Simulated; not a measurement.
**Formation energy and levels of the substitutional impurity Ru_C in C (Fd-3m)**

Charge states of Ru_C in C (Fd-3m), set against the band edges. Model: a cell of 128 host atoms with 1 C taken out and 1 Ru put in.

Main program and level: unnamed code; place-levels on PBEsol runs: charge-transition levels and formation energies with image-charge correction and potential alignment at the atomic sites; PAW set soft_1.

**What experiment says.**

“Fermi level pinning by defects can explain the large reported carbon 1s binding energy variations in diamond” (2019, arxiv:1902.02958) quotes from earlier work for C, diamond (bulk crystal): band gap (band gap, experimental literature value) 5.5 eV [literature value quoted in passing in the introduction; temperature not stated].

Most raw output is cut from this account.

### Step 1. The starting structure

The cell holds 128 atoms: 127 C and 1 Ru. Cell: a = 10.052 Å, b = 10.052 Å, c = 10.052 Å, α = 60.0°, β = 60.0°, γ = 60.0°. It derives from C (space group Fd-3m). Nearest the centre at fractional (0.500, 0.500, 0.500): Ru85 at 0.00 Å, C86 at 1.54 Å, C54 at 1.54 Å, C78 at 1.54 Å, C84 at 1.54 Å, C53 at 2.51 Å, C55 at 2.51 Å, C83 at 2.51 Å.

Known beforehand: the electronic dielectric constant, 5.87, and the static one, 5.87, from a response run on this crystal (DFPT, PBEsol) at that run's own cell.

The cell's shortest repeat is 10.1 Å.

### Step 2. What was run first

Levels follow from differences of total energies between charge states, each relaxed by itself.

Each atom starts 0.05 Å or so off its site in a random direction: a symmetric start keeps its symmetry, and would miss off-centre moves and Jahn–Teller distortions. Forces are taken at one point at (¼, ¼, ¼). The cell holds 1 electron more than the neutral one, with a uniform background that keeps it neutral on the whole. The electron count is odd, so at least one spin is unpaired; this run locks the moment at 1 μB.

The sampling was tested on the host first: at the k-points planned (1x1x1 shifted 0.25 0.25 0.25) its energy lies 0.034 eV an atom from the dense-mesh value, so the final energies take a denser sampling.

One of the inputs; charge, spin and start change from state to state.

File qm1_M1.relax/input.yaml:

```yaml
crystal:
  lattice:
    - [0.0, 1.77688093, 1.77688093]
    - [1.77688093, 0.0, 1.77688093]
    - [1.77688093, 1.77688093, 0.0]
  atoms:
    - { symbol: C, position: [0.0, 0.0, 0.0] }
    - { symbol: C, position: [0.25, 0.25, 0.25] }
  supercell: [4, 4, 4]
  defects: [{ substitution: { at: 84, symbol: Ru } }]
total_charge: -1
basis:
  ecutwfc: 420
  xc_grid: 2
hamiltonian:
  xc: pbesol
  pseudopotentials: { kind: paw, paw: { folder: soft_1 }, xc_functional: pbe }
kpoints:
  mp_grid: { grid: [1, 1, 1], shift: [0.25, 0.25, 0.25] }
magnetization:
  spin_polarized: true
  initial_magnetization: 1
  spin_locking: { lock_magnetization: hard }
scf:
  occupations: { method: fixed }
  max_iter: 100
output:
  forces: true
  charged_corrections: { epsilon: 5.87, static_epsilon: 5.87 }
relax:
  f_tol: 0.02
  max_steps: 80
  random_displacement: { amplitude: 0.05, seed: 6573 }
checkpoint:
  write: "../qm1_M1.relax.run"
  compress: false
  write_wavefunctions: true
  write_every: 100000
```

The run is started by

```console
$ dft run input.yaml --threads 4 --pin off --max-ram 7536MiB --backend cpu --events-out ev --progress --plain --runs-dir out
```

The relaxed structure is kept and the sampling changed to a 2×2×2 shifted mesh.

The run of this state that the levels use, under PBEsol:

File qm1_M1.point/input.yaml:

```yaml
crystal:
  checkpoint: "../qm1_M1.relax.run"
  host: checkpoint
total_charge: -1
basis:
  ecutwfc: 420
  xc_grid: 2
hamiltonian:
  xc: pbesol
  pseudopotentials: { kind: paw, paw: { folder: soft_1 }, xc_functional: pbe }
kpoints:
  mp_grid: { grid: [2, 2, 2], shift: [0.5, 0.5, 0.5] }
magnetization:
  spin_polarized: true
  initial_magnetization: 1
  spin_locking: { lock_magnetization: hard }
scf:
  occupations: { method: fermi_dirac, width: 0.01 }
  max_iter: 100
output:
  forces: true
  eigenvalues: true
  charged_corrections:
    epsilon: 5.87
    static_epsilon: 5.87
    defect_position: [0.5, 0.5, 0.5]
  eigenstates: { localisation: true }
  populations: true
  efg: {}
checkpoint:
  read: "../qm1_M1.relax.run"
  write: "../qm1_M1.point.run"
  compress: false
  write_wavefunctions: false
  write_every: 100000
```

Relaxations under PBEsol at one point at (¼, ¼, ¼); times on 4 threads of Arm Neoverse V1, shared host:

```csv
charge,moment (μB),occupations,outcome,steps,largest displacement against the far atoms (Å),time
−1,1,fixed,converged,9,0.41,4.5 min
0,0,fixed,converged,8,0.27,1.8 min
0,2,fixed,converged,12,0.42,7 min
+1,1,fixed,converged,13,0.29,11 min
```

Single points under PBEsol at a 2×2×2 shifted mesh; times on 4 threads of Arm Neoverse V1, shared host:

```csv
charge,moment (μB),occupations,outcome,time
−1,1,fermi-dirac,converged,2 min
0,0,fermi-dirac,converged,87 s
0,2,fermi-dirac,converged,4.8 min
+1,1,fermi-dirac,converged,4.5 min
```

Distances (Å) from Ru85 to the nearest atoms after relaxation with PBEsol:

```csv
charge,moment (μB),1.,2.,3.,4.,5.,6.
−1,1,C 1.81,C 1.83,C 1.83,C 1.83,C 2.47,C 2.47
0,0,C 1.81,C 1.81,C 1.81,C 1.81,C 2.56,C 2.56
0,2,C 1.82,C 1.83,C 1.83,C 1.86,C 2.43,C 2.49
+1,1,C 1.81,C 1.81,C 1.82,C 1.82,C 2.54,C 2.54
```

### Step 3. place-levels, PBEsol

A charged cell interacts with its images and the background, and its potential has another zero than the host's. place-levels removes the first by a point-charge model, screened by the static dielectric constant since the ions have relaxed around the charge, and the second by comparing potentials at atoms far from the defect.

The host is a run of the defect-free crystal in the same cutoffs, grids and k-points, so that basis and sampling errors cancel in part in the differences. The host is run in a cell of 2 atoms on a matching mesh. Its band edges are searched through the zone by a band path, so the gap is smaller than, or equal to, that on the mesh. Chemical potentials are energies per atom of C (diamond) and Ru (hcp), run with the same functional and cutoff. Carbon is taken as diamond, which semilocal functionals can put about 0.1 eV an atom over graphite.

File levels.point.yaml:

```yaml
host:
  run: host.point.run
states: [qm1_M1.point.run, q0.point.run, q0_M2.point.run, qp1_M1.point.run]
geometry_from:
  qm1_M1.point.run: qm1_M1.relax.run
  q0.point.run: q0.relax.run
  q0_M2.point.run: q0_M2.relax.run
  qp1_M1.point.run: qp1_M1.relax.run
  host.point.run: host.relax.run
chemical_potentials:
  C:
    energy: -246.668769
    dataset: "<sha256 of the dataset>"
  Ru:
    energy: -5816.549489
    dataset: "<sha256 of the dataset>"
epsilon: 5.87
static_epsilon: 5.87
vertical:
  - { from: qm1_M1.point.run, to: qm1_M1.point_neutral.run }
  - { from: qp1_M1.point.run, to: qp1_M1.point_neutral.run }
```

The run is started by

```console
$ dft place-levels levels.point.yaml -- --threads 4 --pin off --max-ram 7536MiB
```

The job ended after 0.59 s (4 threads of Arm Neoverse V1, shared host).

Levels between the charges placed, in eV above the valence top:

```csv
,gap (eV),(+1/0),(0/−1)
PBEsol,4.02,0.00,4.11
```

Corrections by state:

```csv
charge,moment (μB),image terms and alignment (eV),band filling (eV),ε used,"over the lowest of its charge, as the program ranks them, band filling apart (eV)"
+1,1.0,0.679,-0.310,5.87,0.000
0,0.0,0.000,-,-,0.000
−1,1.0,0.006,-0.088,5.87,0.000
0,2.0,0.000,-,-,3.099
```

The charged structures listed were also run neutral, and place-levels reads from each pair, by the potential or the spins, how wide the charge is by which they differ; that can be the carrier of either run.

```csv
charge,rms radius (Å),spread where it is widest against the cell (Å),wide from (Å),reading
+1,2.2,1.28,1.42,narrow
−1,2.0,1.15,1.42,narrow
```

The neutral runs of these pairs need not share the spin of the lowest neutral state, and very wide values only mean spread over the cell.

From the program's caveats on the states, each cut to its opening words:

- charge +1 (1 μB): a band-filling correction moves a carrier to the host's band edge, which changes its energy by -0.310 eV
- charge −1 (1 μB): a band-filling correction moves a carrier to the host's band edge, which changes its energy by -0.088 eV
- charge −1 (1 μB): its alignment with the host at atomic sites is doubtful: the mean over the far sites moves by +0.0558 eV from their farther parts to their nearer, more than [...]
- charge 0 (2 μB): its moments are held at its close (magnetization.spin_locking), by a field of 1.421 eV a Bohr magneton, and its energy and levels are of the state that this [...]

Formation energies (eV), elemental references (Δμ(C) = 0.00 eV, Δμ(Ru) = 0.00 eV):

```csv
charge,Fermi level at the valence top,at the conduction bottom
+1,9.45,13.47
0,9.45,9.45
−1,13.56,9.54
```

### Step 4. The same at the relaxations' own k-points

The relaxations' own energies give the levels at their sampling, for comparison.

File levels.relax_mesh.yaml:

```yaml
host:
  run: host.relax.run
states: [qm1_M1.relax.run, q0.relax.run, q0_M2.relax.run, qp1_M1.relax.run]
chemical_potentials:
  C:
    energy: -246.668769
    dataset: "<sha256 of the dataset>"
  Ru:
    energy: -5816.549489
    dataset: "<sha256 of the dataset>"
```

The run is started by

```console
$ dft place-levels levels.relax_mesh.yaml -- --threads 4 --pin off --max-ram 7536MiB
```

Elapsed: 0.2 s, on 4 threads.

Levels between neighbouring charges, in eV above the valence top:

```csv
,gap (eV),(+1/0),(0/−1)
"one point at (¼, ¼, ¼)",4.01,0.00,4.11
a 2×2×2 shifted mesh,4.02,0.00,4.11
```

Going from one point at (¼, ¼, ¼) to a 2×2×2 shifted mesh moves formation energies against the elements by up to 0.91 eV; band-filling terms, which differ between samplings, are in these energies.

### Step 5. Outcome

```yaml
gap_of_the_host: 4.02 eV (PBEsol)
level_plus_1_over_0: 0.00 eV above the valence top (-0.31 eV above the valence top without the band-filling term)
level_0_minus_1: 4.11 eV above the valence top, past the conduction bottom (4.20 eV above the valence top without the band-filling term)
lowest_of_the_charges_placed_just_above_the_valence_top_0p02_ev: 0
lowest_of_the_charges_placed_just_below_the_conduction_bottom_0p02_ev: 0
lowest_formation_energy_at_mid_gap_of_the_charges_run_elemental_references: 9.45 eV
```

What this shows: Of the charges placed (−1, 0 and +1), 0 is the lowest from 0.02 eV above the valence top to 0.02 eV below the conduction bottom, a gap of 4.02 eV. States placed: +1 at 1 μB; 0 at 0 μB and 2 μB; −1 at 1 μB. Other spin states or structures, where not listed, weren't placed. The program finds carriers beyond a band edge of the host and adds a band-filling term at charge −1 (-0.09 eV) and +1 (-0.31 eV); steps to such a charge show no bound level, and a defect level inside a band would be read the same way. Ru is taken at its element; compounds, which aren't counted here, bound the chemical potentials and would shift these formation energies. Going from one point at (¼, ¼, ¼) to a 2×2×2 shifted mesh moves formation energies against the elements by up to 0.91 eV; band-filling terms, which differ between samplings, are in these energies. The program doubts the alignment of potentials for at least one state, a sign that the cell is small. What this leaves open: PBEsol makes the gap too small and tends to spread out bound carriers; spin–orbit coupling, which can matter with heavy atoms, is left out; force components of up to 0.50 eV/Å remain in a run at the final settings.

Calculation against experiment:

```
                             quantity  measured           PBEsol
band gap (least gap of the host) (eV)       5.5  4.02 (-1.48 eV)
```

Measured values from arxiv:1902.02958 (2019).

**Verdict.** The band gap is off by -1.48 eV: a clear miss. Local and semilocal functionals usually give gaps below the measured ones. Zero-point and thermal motion shift the measured gap.

[Logs are printed without paths, hosts, clocks, repeated set-up lines and the standing remarks that a program may print on its own settings, such as how far it seeks lower states.]

[Hosts, paths, dates, database ids (printed as entryN), source tags and the programs' standing remarks are cut or masked in the printed files.]

[Where a table of states has a column of steps, it counts the stored structures, which are thinned; the runs took as many ionic steps or more.]

[A defect's name tells the site on which it was built; relaxed atoms can leave that site.]

[For some hosts the program warned that the k-mesh of the response run may be too coarse for force constants and the static dielectric constant; such warnings are not shown here.]
